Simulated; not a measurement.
# Angle-resolved view of monolayer BiTeBr, part 4 of 4

Aim: the bands that angle-resolved photoemission would see on monolayer BiTeBr, and the vacuum level. Spin–orbit coupling is left out of the bands unless a step names it.

DFT, LDA, plane-wave PAW, default files, scalar-relativistic.

So far, gap on the k-mesh (eV): step 2 (the crystal that the slab is cut from) 1.15.

### Step 4. Bands by layer (continued)

The broadened DOS, unweighted empty DOS by E, zero at the valence-band maximum; read off at these points:

```
E (eV)  broadened DOS, unweighted empty DOS (states/eV/cell)
 -0.97                                                     0
 -0.67                                                     0
 -0.47                                                     0
 -0.17                                                     0
  0.03                                                     0
  0.33                                                     0
  0.63                                                     0
  0.83                                                2.3e-5
  1.13                                               0.00204
  1.33                                                0.0158
  1.63                                                0.0996
  1.83                                                 0.231
  2.13                                                 0.778
  2.43                                                  1.42
  2.63                                                  1.85
  2.93                                                  3.28
  3.13                                                  3.88
  3.43                                                  3.99
  3.53                                                  4.04
  3.73                                                  3.83
  3.93                                                  2.77
  4.23                                                 0.761
  4.43                                                 0.196
  4.73                                                0.0799
  4.93                                                 0.259
  5.23                                                 0.865
  5.53                                                  1.93
  5.73                                                  2.50
  5.83                                                  2.51
  6.03                                                  2.03
  6.23                                                  1.78
  6.53                                                  2.47
```

The spectra weight each projected shell by its atomic cross section (Dirac–Hartree–Slater) and angular factor, for unpolarised light with the analyser at 54.7° from the beam. Broadening, on top of any smearing of the DOS itself: a Gaussian of 0.3 eV and a Lorentzian of 0.2 eV plus 0.05 times the binding energy (full widths), Fermi edge at 77 K. Each atom is damped by exp[−depth/(λ cos θ)], θ = 0° from the normal, λ from the universal curve. Curves are cut 10 eV under the photon energy, above any shell that the free atom's threshold puts out of reach, or at the lower edge of the window: 7.1 eV at 21.2 eV, 24.1 eV at 150 eV, 24.1 eV at 1253.6 eV, 24.1 eV at 1486.7 eV and 24.1 eV at 8047.8 eV. Dipole terms alone, which is rough above 3 keV; no background, satellites or final-state effects.

Share of each shell in the spectrum's area (%), by photon energy:

```
shell  21.2 eV  150 eV  1253.6 eV  1486.7 eV  8047.8 eV
Te 5s      0.0     6.9        3.3        3.3        6.0
Te 5p     28.4     7.7        5.7        5.5        5.8
Bi 6s      0.4     2.4        2.0        2.1        5.5
Bi 6p     12.8     2.1        1.7        1.7        4.0
Bi 5d      0.0    62.9       74.4       75.2       67.3
Br 4s      0.0     7.0        4.2        4.2        6.7
Br 4p     58.4    10.9        8.7        8.1        4.7
```

Regions along c: top from 10.6 to 15.1 Å, middle from 8.4 to 10.2 Å, bottom from 3.5 to 8.0 Å.

States with weight above 0.08 nearest the zero at K of the zone, within the window kept, -4.2 to 4.2 eV (levels that the program groups as degenerate share a row):

```
E (eV)  weight, total  weight, top  weight, middle  weight, bottom
 -3.79           1.00         0.21            0.43            0.19
 -3.50           1.00         0.13            0.30            0.41
 -3.42           1.00         0.22            0.14            0.39
 -1.53           1.00         0.34            0.12            0.32
 -1.16           1.00         0.34            0.23            0.31
 -0.53           1.00         0.40            0.13            0.37
  2.90           1.00         0.35            0.42            0.14
  3.82           1.00         0.27            0.43            0.16
  4.17           1.00         0.35            0.23            0.19
```

States with weight above 0.08 nearest the zero at Γ of the zone, within the window kept, -4.2 to 4.2 eV (levels that the program groups as degenerate share a row):

```
E (eV)  weight, total  weight, top  weight, middle  weight, bottom
 -1.99           1.00         0.13            0.19            0.46
 -1.64           2.00         0.02            0.26            1.36
 -0.46           1.00         0.39            0.28            0.12
 -0.07           2.00         1.01            0.50            0.11
  1.77           1.00         0.21            0.31            0.16
  2.74           2.00         0.53            1.02            0.17
```

States with weight above 0.08 nearest the zero at M of the zone, within the window kept, -4.2 to 4.2 eV (levels that the program groups as degenerate share a row):

```
E (eV)  weight, total  weight, top  weight, middle  weight, bottom
 -4.24           1.00         0.21            0.29            0.29
 -2.84           1.00         0.17            0.28            0.37
 -2.60           1.00         0.09            0.28            0.43
 -1.46           1.00         0.37            0.12            0.38
 -0.90           1.00         0.35            0.27            0.20
 -0.80           1.00         0.40            0.14            0.29
  2.60           1.00         0.28            0.29            0.15
  3.51           1.00         0.36            0.32            0.18
  3.63           1.00         0.34            0.48            0.13
```

The largest force component on a free atom is 0.086 eV/Å. The relaxation held a dispersion term that this run leaves out, so the two needn't agree; the term doesn't enter the levels.

### Step 5. Maps in the surface zone

Analysers record intensity over the zone at fixed energy, so the same weights are taken on a square grid of wave vectors.

input.yaml reads:

```yaml
crystal:
  lattice:
    - [4.1465760131, -3.0e-10, 0.0]
    - [-2.0732880063, 3.5910401662, 0.0]
    - [0.0, 0.0, 18.5945854769]
  atoms:
    - { symbol: Te, position: [0.3333333333, 0.6666666667, 0.596982076] }
    - { symbol: Bi, position: [0.0, 0.0, 0.5018321738] }
    - { symbol: Br, position: [0.6666666667, 0.3333333333, 0.4045620432] }
kpoints:
  mp_grid: { grid: [6, 6, 1] }
scf:
  occupations: { method: fermi_dirac, width: 0.02 }
  n_extra_bands: 8
hamiltonian:
  xc: lda
  pseudopotentials: { kind: paw }
output:
  forces: true
  write_potential: true
  volumetric_format: []
  eigenstates:
    kpoints:
      - [0.3110142, -0.2521863, 0.0]
      - [0.3799128, -0.2866356, 0.0]
      - [0.4488114, -0.3210849, 0.0]
      - [-0.48229, -0.3555342, 0.0]
      - [-0.4133915, -0.3899835, 0.0]
      - [-0.3444929, -0.4244327, 0.0]
      # [... 115 more points ...]
      - [-0.0688986, 0.0344493, 0.0]
      - [0.0, 0.0, 0.0]
    e_range: [-3.0, 1.5]
    unfold:
      supercell_matrix: [[1, 0, 0], [0, 1, 0], [0, 0, 1]]
      layers:
        axis: 3
        edges: [0.188227, 0.428351, 0.45336, 0.54664, 0.571649, 0.811773]
efield:
  axis: 3
  dipole_correction: true
```

Started as:

```console
$ dft run input.yaml --threads 2 --pin off --max-ram 4096MiB --backend cpu --events-out ev --progress --plain --runs-dir out
```

Numbers of over 12 decimals in the logs are rounded to 6 here.

The program printed:

```text
[...]
Crystal: 3 atoms, lattice volume = 276.883 Å³
Basis set: ecut = 420 eV, 5325 PW (Γ)
Bands: 27, of which v1, the nominal top of the filled ones, is band 19 counted from 1 (18 counted from 0)
Symmetry: 6 space group operations
[...]
k-points: 7 of 36 (time reversal used)
[...]
SCF iter   1: F=—  HF=-21608.072723 eV  |F-HF|=—  |Δ(HF+E_count)|=         —  Δρ=2.89e-3  dr2=1.30e-1  ethr=1.77e-3  p=0.109 e·Å  D=7.09e-2 V/Å  ΔV_dip=-1.32 eV  dr2_dipole=5.27e-2  V_vac-E_F(+/−)=4.70/6.02 eV  ⟨swp⟩=9.0  Hψ=1162  notcnv=0
[...]
SCF iter   8: F=-21608.057136 eV  HF=-21608.057136 eV  |F-HF|=1.57e-8  |Δ(HF+E_count)|=   1.05e-8  Δρ=1.86e-6  dr2=2.65e-8  ethr=2.63e-10  p=0.057 e·Å  D=3.73e-2 V/Å  ΔV_dip=-0.69 eV  dr2_dipole=1.57e-9  V_vac-E_F(+/−)=4.95/5.64 eV  ⟨swp⟩=19.0  Hψ=1842  notcnv=0
SCF 1 converged in 8 iterations: F = -21608.057136 eV  dr2 = 2.65e-8
[...]
SCF converged after 8 iterations
Free energy (F): -21608.057136 eV
[...]
Internal energy: -21608.057136 eV  (E = F + TS)
E sigma→0 (E₀):  -21608.057136 eV
Fermi energy:    -0.808394 eV
Dipole field:    D = 0.037214 V/Å  (p = 0.056944 e·Å, saw-weighted, corrected)
Work function:   Φ+ = 4.9498 eV   Φ− = 5.6418 eV
[...]
--- Forces (eV/Å), atoms counted from 1 ---
  atom   1  Te    -0.00000000     0.00000000     0.07045220
  atom   2  Bi    -0.00000000     0.00000000     0.01407350
  atom   3  Br     0.00000000    -0.00000000    -0.08601494
  max |Σ_I F_I| component: 1.49e-3 eV/Å
--- Band table (eV; the first three rows and the last of 7) ---
  k-point 0: bands = [... 15 lower, -3.3500, -2.1682, -1.7844, -1.7844, 0.0566, 1.0304, 1.0304, 3.6072, ... 4 higher]
  k-point 1: bands = [... 15 lower, -3.6228, -2.9473, -2.0318, -1.7106, 0.5188, 1.4321, 1.5789, 3.9186, ... 4 higher]
  k-point 2: bands = [... 15 lower, -4.0984, -3.0470, -2.3712, -2.3514, 0.7677, 1.8441, 1.9997, 3.7599, ... 4 higher]
  k-point 6: bands = [... 15 lower, -5.1344, -3.2375, -2.8654, -2.2387, 1.1853, 2.1070, 2.4610, 5.6058, ... 4 higher]
```

It took 33 s on 2 threads of Intel Xeon Platinum 8259CL at 2.50GHz (Skylake/Cascade Lake), shared host; peak memory 0.83 GiB.

This step gave:

| Quantity | Value |
| --- | --- |
| ionisation potential, upper face | 5.851 eV |
| ionisation potential, lower face | 6.544 eV |

A(k, E = -0.30 eV), top over kx and ky. Zero: valence-band maximum; centre [0, 0, 0]; axes [1, 0, 0], [0, 1, 0].

Values in eV⁻¹, 12 rows by 16 columns, each cell a mean:
```
0.83 0.70 0.54 0.29 0.37 0.52 0.25 0.11 0.11 0.25 0.52 0.37 0.29 0.54 0.70 0.83
0.46 0.81 0.75 0.32 0.29 0.35 0.19 0.10 0.10 0.19 0.35 0.29 0.32 0.75 0.81 0.46
0.50 0.38 0.21 0.22 0.57 0.93 0.66 0.28 0.28 0.66 0.93 0.57 0.22 0.21 0.38 0.50
0.29 0.11 0.09 0.12 0.62 0.65 0.40 0.77 0.77 0.40 0.65 0.62 0.12 0.09 0.11 0.29
0.48 0.17 0.14 0.19 0.63 0.71 0.55 1.03 1.03 0.55 0.71 0.63 0.19 0.14 0.17 0.48
0.30 0.33 0.71 0.83 0.46 0.52 1.19 0.88 0.88 1.19 0.52 0.46 0.83 0.71 0.33 0.30
0.30 0.33 0.71 0.83 0.46 0.52 1.19 0.88 0.88 1.19 0.52 0.46 0.83 0.71 0.33 0.30
0.48 0.17 0.14 0.19 0.63 0.71 0.55 1.03 1.03 0.55 0.71 0.63 0.19 0.14 0.17 0.48
0.29 0.11 0.09 0.12 0.62 0.65 0.40 0.77 0.77 0.40 0.65 0.62 0.12 0.09 0.11 0.29
0.50 0.38 0.21 0.22 0.57 0.93 0.66 0.28 0.28 0.66 0.93 0.57 0.22 0.21 0.38 0.50
0.46 0.81 0.75 0.32 0.29 0.35 0.19 0.10 0.10 0.19 0.35 0.29 0.32 0.75 0.81 0.46
0.83 0.70 0.54 0.29 0.37 0.52 0.25 0.11 0.11 0.25 0.52 0.37 0.29 0.54 0.70 0.83
```
Columns: kx (Å⁻¹) from -1.04 to 1.04; rows upwards: ky (Å⁻¹) from -1.04 to 1.04.

A(k, E = -0.80 eV), top over kx and ky. Zero: valence-band maximum; centre [0, 0, 0]; axes [1, 0, 0], [0, 1, 0].

Ten even steps from '_' (0.15 eV⁻¹) to '@' (2.09 eV⁻¹):
```
==::______________==@@==______________::==
::________________++%%++________________::
..________________**%%**________________..
++..______________==@@==______________..++
..**--..__________==##==__________..--**..
**@@@@##--________**..**________--##@@@@**
..==%%%%%%==....::::__::::....==%%%%%%==..
__..--**@@++------______------++@@**--..__
______..::**________..________**::..______
__________..--____==__==____--..__________
____________**__..______..__**____________
__________..--____==__==____--..__________
______..::**________..________**::..______
__..--**@@++------______------++@@**--..__
..==%%%%%%==....::::__::::....==%%%%%%==..
**@@@@##--________**..**________--##@@@@**
..**--..__________==##==__________..--**..
++..______________==@@==______________..++
..________________**%%**________________..
::________________++%%++________________::
==::______________==@@==______________::==
```
Columns: kx (Å⁻¹) from -1.04 to 1.04; rows upwards: ky (Å⁻¹) from -1.04 to 1.04.

Levels are drawn here with a half width of 0.1 eV, so heights of A(k,E) don't compare between steps with other widths.

In the map at -0.30 eV the intensity peaks 0.23 Å⁻¹ from the map's centre (the map runs past the first zone), and 34 % of the points pass 30 % of that peak; the grid step of 0.10 Å⁻¹ is coarse against sharp contours.

### Step 6. Summary of results

| Quantity | Value |
| --- | --- |
| ionisation potential | 5.80 eV (upper face; lower face 6.49 eV) |
| electron affinity (Kohn–Sham) | 4.08 eV (slab's lowest empty level against the upper vacuum) |

In words: The valence top of monolayer BiTeBr lies 5.80 eV (upper face; lower face 6.49 eV) below the vacuum and the lowest empty level 4.08 eV below the vacuum of the upper face. The gap on the path is indirect, from a point between K and Γ to Γ. The scalar-relativistic gap is 0.56 eV wider than in the crystal as given, the usual direction, since the bands that disperse along the stacking narrow in few sheets; relaxation of the sheet may add to it. At 1486.7 eV the valence spectrum has its highest listed peaks within 13 eV at 0.5 eV (Te 5p), 1.2 eV (mixed, Te 5p leading), 2.1 eV (Br 4p), 2.7 eV (Br 4p) and 9.2 eV (Te 5s), and the deeper Bi 5d line at 22.2 eV is higher still (without the spin–orbit splitting that a measurement shows). The shell named is the one with most of the intensity, cross sections included, not always the one with most states there. The structure comes from a computed Materials Project entry, not from a measurement. Where the k-mesh misses a band edge that the path finds, ionisation potential and affinity are moved to the path's edges (step: bands). Semilocal functionals put filled localised shells such as Bi 5d too near the top of the filled states. Spin–orbit coupling is left out, which matters for the heavy atoms here. The affinity uses the Kohn–Sham gap, which is too small, so the true affinity is lower and the true ionisation potential usually higher.

[Logs are printed without paths, hosts, clocks, repeated set-up lines and the standing remarks that a program may print on its own settings, such as how far it seeks lower states.]

[Hosts, paths, dates, database ids (printed as entryN), source tags and the programs' standing remarks are cut or masked in the printed files.]

[Maps of the electrostatic potential energy from the program leave out the sawtooth potential of an applied field or a dipole correction, so their vacuum need not be flat; work functions include it.]
